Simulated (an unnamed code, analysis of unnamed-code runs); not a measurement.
# H2 (N-V-N)- centre in diamond: zero-phonon line against experiment

How near does this set-up come to the measured zero-phonon line? Subject: H2 (N-V-N)- centre in diamond. Set-up: r2SCAN, 216-site cell, r2SCAN lattice, 500 eV, k: the zone centre alone. The model is a cell of 216 host atoms with 1 site emptied, N put on another atom's site and N put on another atom's site. The excitation energy is a difference of total energies with one electron moved up within one spin channel. A meta-GGA costs about twice a GGA and mends lattice constants and part of the gap.

**The experiment.** Zero-phonon line: 1.25 eV, by optical spectroscopy, quoted from literature (“NV- - N+ pair centre in 1b diamond”, 2018, arxiv:1807.08889). The runs below try to reproduce this.

Program: the unnamed code. Level of theory: plane-wave PAW DFT, r2SCAN; relaxation of all atoms of a defect supercell. Results are calculated unless marked as measured.

This is a report of a sequence of runs, with most program output left out.

## 1. The starting structure

The cell holds 215 atoms: 213 C and 2 N. Cell: a = 10.681 Å, b = 10.681 Å, c = 10.681 Å, α = 90.0°, β = 90.0°, γ = 90.0°. It derives from C (space group Fd-3m). Nearest the centre at fractional (0.500, 0.500, 0.500): N108 at 1.54 Å, N109 at 1.54 Å, C110 at 1.54 Å, C111 at 1.54 Å, C105 at 2.52 Å, C106 at 2.52 Å, C128 at 2.52 Å, C113 at 2.52 Å. The cell carries charge −1.

The host's primitive cell comes from a first run (plane-wave PAW DFT, r2SCAN; relaxation of the host's cell and atoms): vectors of 2.517, 2.517 and 2.517 Å. That is 5.64 Å³ an atom, 0.5 % under the diffraction cell's volume. The supercell is built on it.

## 2. Relaxation, charge −1

Every later number rests on the structure around the defect, so the atoms are relaxed at the host's lattice first.

Contents of relax/input.yaml:

```yaml
relax:
  f_tol: 0.02
  max_steps: 80
  random_displacement: { amplitude: 0.02, seed: 924 }
crystal:
  lattice:
    - [10.68081151, 0.0, 0.0]
    - [0.0, 10.68081151, 0.0]
    - [0.0, 0.0, 10.68081151]
  atoms:
    - { symbol: C, position: [0.0, 0.0, 0.166666667] }
    - { symbol: C, position: [0.0, 0.166666667, 0.0] }
    - { symbol: C, position: [0.166666667, 0.0, 0.0] }
    - { symbol: C, position: [0.166666667, 0.166666667, 0.166666667] }
    - { symbol: C, position: [0.083333333, 0.083333333, 0.25] }
    - { symbol: C, position: [0.083333333, 0.25, 0.083333333] }
    - { symbol: C, position: [0.25, 0.083333333, 0.083333333] }
    - { symbol: C, position: [0.25, 0.25, 0.25] }
    - { symbol: C, position: [0.0, 0.0, 0.5] }
    - { symbol: C, position: [0.0, 0.166666667, 0.333333333] }
    - { symbol: C, position: [0.166666667, 0.0, 0.333333333] }
    - { symbol: C, position: [0.166666667, 0.166666667, 0.5] }
    - { symbol: C, position: [0.083333333, 0.083333333, 0.583333333] }
    - { symbol: C, position: [0.083333333, 0.25, 0.416666667] }
    - { symbol: C, position: [0.25, 0.083333333, 0.416666667] }
    - { symbol: C, position: [0.25, 0.25, 0.583333333] }
    - { symbol: C, position: [0.0, 0.0, 0.833333333] }
    - { symbol: C, position: [0.0, 0.166666667, 0.666666667] }
    - { symbol: C, position: [0.166666667, 0.0, 0.666666667] }
    - { symbol: C, position: [0.166666667, 0.166666667, 0.833333333] }
    - { symbol: C, position: [0.083333333, 0.083333333, 0.916666667] }
    - { symbol: C, position: [0.083333333, 0.25, 0.75] }
    - { symbol: C, position: [0.25, 0.083333333, 0.75] }
    - { symbol: C, position: [0.25, 0.25, 0.916666667] }
    - { symbol: C, position: [0.0, 0.333333333, 0.166666667] }
    - { symbol: C, position: [0.0, 0.5, 0.0] }
    - { symbol: C, position: [0.166666667, 0.333333333, 0.0] }
    - { symbol: C, position: [0.166666667, 0.5, 0.166666667] }
    - { symbol: C, position: [0.083333333, 0.416666667, 0.25] }
    - { symbol: C, position: [0.083333333, 0.583333333, 0.083333333] }
[... 77 lines left out ...]
    - { symbol: "N", position: [0.416666667, 0.416666667, 0.583333333] }
    - { symbol: "N", position: [0.416666667, 0.583333333, 0.416666667] }
[... 98 lines left out ...]
    - { symbol: C, position: [0.666666667, 0.666666667, 0.833333333] }
    - { symbol: C, position: [0.666666667, 0.833333333, 0.666666667] }
    - { symbol: C, position: [0.833333333, 0.666666667, 0.666666667] }
    - { symbol: C, position: [0.833333333, 0.833333333, 0.833333333] }
    - { symbol: C, position: [0.75, 0.75, 0.916666667] }
    - { symbol: C, position: [0.75, 0.916666667, 0.75] }
    - { symbol: C, position: [0.916666667, 0.75, 0.75] }
    - { symbol: C, position: [0.916666667, 0.916666667, 0.916666667] }
total_charge: -1
basis:
  ecutwfc: 500
  xc_grid: 2
hamiltonian:
  xc: r2scan
kpoints:
  mp_grid: { grid: [1, 1, 1] }
magnetization:
  spin_polarized: true
  initial_magnetization: 1
  spin_locking: { lock_magnetization: hard }
scf:
  occupations: { method: fermi_dirac, width: 0.01 }
  max_iter: 120
output:
  forces: true
checkpoint:
  write: "../relax.run"
  compress: false
  write_wavefunctions: true
  write_every: 100000
```

Started as:

```
$ dft run input.yaml --threads 32 --pin off --max-ram 84787MiB --backend cuda --events-out ev --progress --plain --runs-dir out --max-vram 78GiB
```

It took 11 s on 1 × NVIDIA GB200 with 32 threads of Arm Neoverse V2, shared host; peak memory 2.5 GiB; 45 s of CPU time.

The steps of the relaxation:

```tsv
step	energy less that of the first step (eV)	largest force component (eV/Å)
1	0.0000	3.1001
2	-2.4273	1.1067
3	-3.0293	0.5032
4	-3.0610	0.0596
5	-3.0618	0.0094
```

The atoms that moved most (Å, from the sites as typed, ahead of the random displacement):

```tsv
atom	dx	dy	dz	length
N108	-0.082	-0.080	0.081	0.140
N109	-0.082	0.081	-0.080	0.140
C110	0.076	-0.033	-0.033	0.089
C111	0.076	0.032	0.032	0.089
C138	0.018	-0.033	-0.033	0.050
C107	0.017	0.033	0.033	0.050
C106	0.005	0.044	0.007	0.044
C113	0.005	-0.043	-0.007	0.044
```

The atoms nearest to the centre after the run:

```tsv
atom	distance (Å)
C111	1.623
C110	1.624
N109	1.681
N108	1.682
C107	2.471
C138	2.471
C200	2.506
C177	2.506
C185	2.506
C176	2.506
C106	2.509
C128	2.509
C113	2.510
C105	2.510
C130	2.511
C114	2.512
```

This step gave:

```
free energy                           : -54328.3468 eV
total moment                          : 1 μB
integral of the absolute spin density : 1.261 μB
spin contamination                    : 0.01024
```

The relaxation ends 14 meV an atom lower than the displaced start, with a largest force component of 0.0094 eV/Å.

## 3. Ground state

Both spins' levels are needed to pick the two between which the electron moves, so the ground state is solved with empty bands.

This step: plane-wave PAW DFT, r2SCAN; single point of a defect supercell.

Contents of ground/input.yaml:

```yaml
crystal:
  lattice:
    - [10.68081151, 0.0, 0.0]
    - [0.0, 10.68081151, 0.0]
    - [0.0, 0.0, 10.68081151]
  atoms:
    - { symbol: C, position: [-2.6521e-05, 9.6691e-05, 0.166757206] }
    - { symbol: C, position: [-3.2178e-05, 0.16665012, 0.00019791] }
    - { symbol: C, position: [0.166717401, -4.5674e-05, 5.9597e-05] }
    - { symbol: C, position: [0.166940751, 0.167012955, 0.167116662] }
    - { symbol: C, position: [0.08347623, 0.083578616, 0.250188854] }
    - { symbol: C, position: [0.083470968, 0.250082756, 0.083684262] }
    - { symbol: C, position: [0.250102201, 0.083532603, 0.083638865] }
    - { symbol: C, position: [0.250582556, 0.250689667, 0.250793328] }
    - { symbol: C, position: [0.000117217, -4.8354e-05, 0.500061315] }
    - { symbol: C, position: [0.000251475, 0.16686362, 0.333456988] }
    - { symbol: C, position: [0.166774853, 0.00032662, 0.333388167] }
    - { symbol: C, position: [0.166336863, 0.16625498, 0.500382451] }
    - { symbol: C, position: [0.083227812, 0.082968868, 0.583446697] }
    - { symbol: C, position: [0.083764554, 0.250280739, 0.417064629] }
    - { symbol: C, position: [0.250187622, 0.0836283, 0.416981884] }
    - { symbol: C, position: [0.248841035, 0.248920868, 0.583747614] }
    - { symbol: C, position: [-3.054e-05, -0.000188539, 0.833362662] }
    - { symbol: C, position: [-0.00010156, 0.166420922, 0.6668569] }
    - { symbol: C, position: [0.166772231, -0.000415445, 0.666736056] }
    - { symbol: C, position: [0.166617657, 0.166402787, 0.83360775] }
    - { symbol: C, position: [0.083293231, 0.083197304, 0.91681305] }
    - { symbol: C, position: [0.083038182, 0.24964838, 0.750363578] }
    - { symbol: C, position: [0.24992288, 0.08283477, 0.750208251] }
    - { symbol: C, position: [0.249921119, 0.249805084, 0.917177199] }
    - { symbol: C, position: [0.000250568, 0.333351627, 0.166967984] }
    - { symbol: C, position: [0.000115126, 0.499953294, 6.3454e-05] }
    - { symbol: C, position: [0.166769115, 0.333279912, 0.00043089] }
    - { symbol: C, position: [0.166341921, 0.500278239, 0.166368657] }
    - { symbol: C, position: [0.083763649, 0.416960956, 0.250387903] }
    - { symbol: C, position: [0.083229405, 0.583337906, 0.083082466] }
[... 77 lines left out ...]
    - { symbol: "N", position: [0.409004889, 0.409085338, 0.590928135] }
    - { symbol: "N", position: [0.409016061, 0.590843305, 0.409199945] }
[... 98 lines left out ...]
    - { symbol: C, position: [0.66677289, 0.666335185, 0.833092835] }
    - { symbol: C, position: [0.666777455, 0.83297796, 0.666447448] }
    - { symbol: C, position: [0.833533679, 0.666525416, 0.666636666] }
    - { symbol: C, position: [0.833298062, 0.833146144, 0.833260535] }
    - { symbol: C, position: [0.749901408, 0.74981906, 0.916626099] }
    - { symbol: C, position: [0.749902444, 0.91651272, 0.749931747] }
    - { symbol: C, position: [0.916838655, 0.749788967, 0.749901913] }
    - { symbol: C, position: [0.916604514, 0.916538118, 0.916648395] }
total_charge: -1
basis:
  ecutwfc: 500
  xc_grid: 2
hamiltonian:
  xc: r2scan
kpoints:
  mp_grid: { grid: [1, 1, 1] }
magnetization:
  spin_polarized: true
  initial_magnetization: 1
  spin_locking: { lock_magnetization: hard }
scf:
  occupations: { method: fermi_dirac, width: 0.01 }
  max_iter: 120
  n_extra_bands: 20
  lower_state_search: "off"
output:
  forces: true
  eigenvalues: true
  eigenstates: { localisation: true }
checkpoint:
  read: "../relax.run"
  write: "../ground.run"
  compress: false
  write_wavefunctions: true
  write_every: 100000
```

It took 2.3 s on 1 × NVIDIA GB200 with 32 threads; peak memory 1.8 GiB.

Numbers from this step:

| Quantity | Value |
| --- | --- |
| free energy | -54328.3468 eV |
| total moment | 1 μB |
| integral of the absolute spin density | 1.261 μB |
| spin contamination | 0.01024 |

From eigenstates.tsv, first k-point; energies on the run's zero. The participation number counts the atoms that a state is spread over, of 215; bands count from 0.

```tsv
spin	band	energy (eV)	occupation	participation	largest share on	share
down	425	11.879	1.00	58.2	N108	0.07
down	426	12.846	1.00	31.8	N108	0.12
down	427	13.141	1.00	208.5	C110	0.01
down	428	13.149	1.00	196.5	C111	0.02
down	429	13.621	1.00	19.9	N108	0.15
down	430	15.302	1.00	8.1	C110	0.24
down	431	16.906	0.00	6.4	C110	0.27
down	432	17.625	0.00	191.4	C3	0.01
down	433	17.640	0.00	198.5	C21	0.01
down	434	17.660	0.00	190.4	C7	0.01
down	435	17.684	0.00	193.1	C3	0.01
up	426	12.843	1.00	32.5	N108	0.12
up	427	13.085	1.00	170.8	C110	0.02
up	428	13.107	1.00	201.2	C111	0.01
up	429	13.620	1.00	19.6	N108	0.15
up	430	14.449	1.00	10.7	C110	0.19
up	431	15.477	1.00	5.6	C110	0.29
up	432	17.623	0.00	190.8	C22	0.01
up	433	17.638	0.00	198.7	C21	0.01
up	434	17.650	0.00	192.4	C35	0.01
up	435	17.680	0.00	193.7	C3	0.01
up	436	17.704	0.00	186.8	C3	0.01
```

Under r2SCAN at the zone centre alone, the highest filled state is spin up, spread over 6 of 215 atoms, and the lowest empty one, 1.43 eV above it, is spin down, spread over 6 of 215 atoms.

The largest moments in the atoms' spheres: C110 0.20, C111 0.20, C80 0.02, C142 0.02, C157 0.01, C172 0.01 μB.

## 4. Excited state at the ground state's structure

One electron is moved to the upper level and held there by its overlap; at the ground state's structure the energy difference is the vertical absorption.

This step: plane-wave PAW DFT, r2SCAN; single point of a defect supercell.

excited/input.yaml, as its differences from ground/input.yaml of step 3:

```diff
@@ -61,4 +61,9 @@
 scf:
-  occupations: { method: fermi_dirac, width: 0.01 }
-  max_iter: 120
+  occupations:
+    method: fermi_dirac
+    width: 0.01
+    excite:
+      from: { channel: down, k: 0, band: v2, track: overlap }
+      to: { channel: down, k: 0, band: v1, track: overlap }
+  max_iter: 150
   n_extra_bands: 20
@@ -67,7 +72,5 @@
   forces: true
-  eigenvalues: true
-  eigenstates: { localisation: true }
 checkpoint:
-  read: "../relax.run"
-  write: "../ground.run"
+  read: "../ground.run"
+  write: "../excited.run"
   compress: false
```

It took 4.1 s on 1 × NVIDIA GB200 with 32 threads; peak memory 1.6 GiB.

Numbers from this step:

| Property | Result |
| --- | --- |
| free energy | -54326.8953 eV |
| total moment | 1 μB |
| integral of the absolute spin density | 1.271 μB |
| spin contamination | 0.01666 |

For the integral of the absolute spin density, step 3 gave 1.26 μB; this run, with other occupations, gives 1.27 μB.

## 5. Relaxation in the excited state

The zero-phonon line joins two minima, so the atoms are relaxed with the electron held in the upper level.

This step: plane-wave PAW DFT, r2SCAN; Delta-SCF with one electron moved between two levels, relaxation of all atoms.

excited_relax/input.yaml, as its differences from excited/input.yaml of step 4:

```diff
@@ -74,3 +74,3 @@
   read: "../ground.run"
-  write: "../excited.run"
+  write: "../excited_relax.run"
   compress: false
@@ -78 +78,5 @@
   write_every: 100000
+relax:
+  f_tol: 0.02
+  max_steps: 50
+  escape_saddle: false
```

Wall time 13 s (1 × NVIDIA GB200 with 32 threads); peak memory 1.8 GiB; 37 s of CPU time.

Step by step:

```tsv
step	energy less that of the first step (eV)	largest force component (eV/Å)
1	0.0000	1.7499
2	-0.2464	0.5432
3	-0.2732	0.2418
4	-0.2752	0.1209
5	-0.2776	0.0115
6	-0.2776	0.0116
```

The atoms that moved most (Å):

```tsv
atom	dx	dy	dz	length
C111	-0.008	0.064	0.064	0.091
C110	-0.009	-0.064	-0.064	0.090
C138	0.005	0.034	0.034	0.048
C107	0.005	-0.034	-0.034	0.048
N108	0.032	0.012	-0.012	0.036
N109	0.032	-0.012	0.012	0.036
C142	-0.004	0.021	0.021	0.030
C80	-0.004	-0.021	-0.021	0.030
```

Neighbours of the ideal centre at the end:

```tsv
atom	distance (Å)
N109	1.649
N108	1.650
C110	1.692
C111	1.692
C177	2.496
C200	2.496
C176	2.497
C185	2.497
C106	2.498
C128	2.498
C105	2.498
C113	2.499
C130	2.512
C114	2.514
C107	2.518
C138	2.519
```

Numbers from this step:

```
free energy                           : -54327.1729 eV
total moment                          : 1 μB
integral of the absolute spin density : 1.263 μB
spin contamination                    : 0.01400
```

The relaxation ends 1.3 meV an atom lower, with a largest force component of 0.012 eV/Å.

## 6. Ground state at the excited state's structure

The ground state at the excited structure gives the vertical emission.

This step: plane-wave PAW DFT, r2SCAN; single point of a defect supercell.

Contents of ground_at_excited/input.yaml:

```yaml
crystal:
  lattice:
    - [10.68081151, 0.0, 0.0]
    - [0.0, 10.68081151, 0.0]
    - [0.0, 0.0, 10.68081151]
  atoms:
    - { symbol: C, position: [-4.531e-05, -2.2268e-05, 0.166783604] }
    - { symbol: C, position: [-4.5339e-05, 0.166673789, 8.7516e-05] }
    - { symbol: C, position: [0.166644239, -4.6944e-05, 6.2864e-05] }
    - { symbol: C, position: [0.166846714, 0.16688463, 0.166994548] }
    - { symbol: C, position: [0.083420351, 0.083458226, 0.250158019] }
    - { symbol: C, position: [0.083420351, 0.250048202, 0.083568156] }
    - { symbol: C, position: [0.250022254, 0.083437715, 0.083547614] }
    - { symbol: C, position: [0.250522219, 0.250453283, 0.250563201] }
    - { symbol: C, position: [0.000299413, -4.6909e-05, 0.500062833] }
    - { symbol: C, position: [0.000301841, 0.166850984, 0.333414942] }
    - { symbol: C, position: [0.166678524, 0.000115809, 0.333405658] }
    - { symbol: C, position: [0.166633002, 0.166557457, 0.500221689] }
    - { symbol: C, position: [0.083315958, 0.083286441, 0.583378397] }
    - { symbol: C, position: [0.083831085, 0.250407686, 0.417011144] }
    - { symbol: C, position: [0.250083137, 0.083486588, 0.416845962] }
    - { symbol: C, position: [0.249565477, 0.249348934, 0.583626496] }
    - { symbol: C, position: [-4.533e-05, -7.1592e-05, 0.833342169] }
    - { symbol: C, position: [-0.000176518, 0.166760025, 0.666684664] }
    - { symbol: C, position: [0.166678518, -0.000209727, 0.66672015] }
    - { symbol: C, position: [0.166534221, 0.166561904, 0.83345401] }
    - { symbol: C, position: [0.083260289, 0.083262154, 0.916753787] }
    - { symbol: C, position: [0.083121303, 0.249895897, 0.750120023] }
    - { symbol: C, position: [0.249840817, 0.083027642, 0.750155288] }
    - { symbol: C, position: [0.249840784, 0.249860578, 0.916988147] }
    - { symbol: C, position: [0.000301857, 0.333305102, 0.166960849] }
    - { symbol: C, position: [0.000299352, 0.499953102, 6.2851e-05] }
    - { symbol: C, position: [0.166678487, 0.333295784, 0.000225624] }
    - { symbol: C, position: [0.16663286, 0.500112029, 0.166667288] }
    - { symbol: C, position: [0.083831104, 0.416901304, 0.250517593] }
    - { symbol: C, position: [0.083315879, 0.583268441, 0.083396312] }
[... 77 lines left out ...]
    - { symbol: "N", position: [0.411995641, 0.410223517, 0.58979227] }
    - { symbol: "N", position: [0.411995293, 0.589682019, 0.41033386] }
[... 98 lines left out ...]
    - { symbol: C, position: [0.666671849, 0.666903643, 0.833741777] }
    - { symbol: C, position: [0.666671831, 0.833631803, 0.667013562] }
    - { symbol: C, position: [0.833240359, 0.66665955, 0.666769481] }
    - { symbol: C, position: [0.833342242, 0.833269914, 0.833379781] }
    - { symbol: C, position: [0.750012227, 0.749983944, 0.916960815] }
    - { symbol: C, position: [0.75001225, 0.916850887, 0.75009376] }
    - { symbol: C, position: [0.916776056, 0.749855073, 0.749964915] }
    - { symbol: C, position: [0.91663422, 0.916594859, 0.916704727] }
total_charge: -1
basis:
  ecutwfc: 500
  xc_grid: 2
hamiltonian:
  xc: r2scan
kpoints:
  mp_grid: { grid: [1, 1, 1] }
magnetization:
  spin_polarized: true
  initial_magnetization: 1
  spin_locking: { lock_magnetization: hard }
scf:
  occupations: { method: fermi_dirac, width: 0.01 }
  max_iter: 120
  n_extra_bands: 20
  lower_state_search: "off"
output:
  forces: true
checkpoint:
  read: "../ground.run"
  write: "../ground_at_excited.run"
  compress: false
  write_wavefunctions: true
  write_every: 100000
```

It took 3.7 s on 1 × NVIDIA GB200 with 32 threads; peak memory 1.8 GiB.

This step gave:

* free energy: -54328.1506 eV
* total moment: 1 μB
* integral of the absolute spin density: 1.277 μB
* spin contamination: 0.01268

## 7. Outcome

```yaml
difference_of_the_two_kohn_sham_levels: 1.60 eV
vertical_absorption_energy: 1.45 eV
zero_phonon_line_relaxed_excited_less_relaxed_ground_state: 1.17 eV
vertical_emission_energy: 0.98 eV
time_of_the_whole_chain: 36 s on 32 threads and a graphics card
```

Zero-phonon line: computed 1.17 eV, measured 1.25 eV; 0.08 eV below the measurement. Delta-SCF with one determinant leaves out multiplet mixing and the dynamic Jahn-Teller effect.

[Logs are printed without paths, hosts, clocks, repeated set-up lines and the standing remarks that a program may print on its own settings, such as how far it seeks lower states.]

[Hosts, paths, dates, database ids (printed as entryN), source tags and the programs' standing remarks are cut or masked in the printed files.]

[For some hosts the program warned that the k-mesh of the response run may be too coarse for force constants and the static dielectric constant; such warnings are not shown here.]
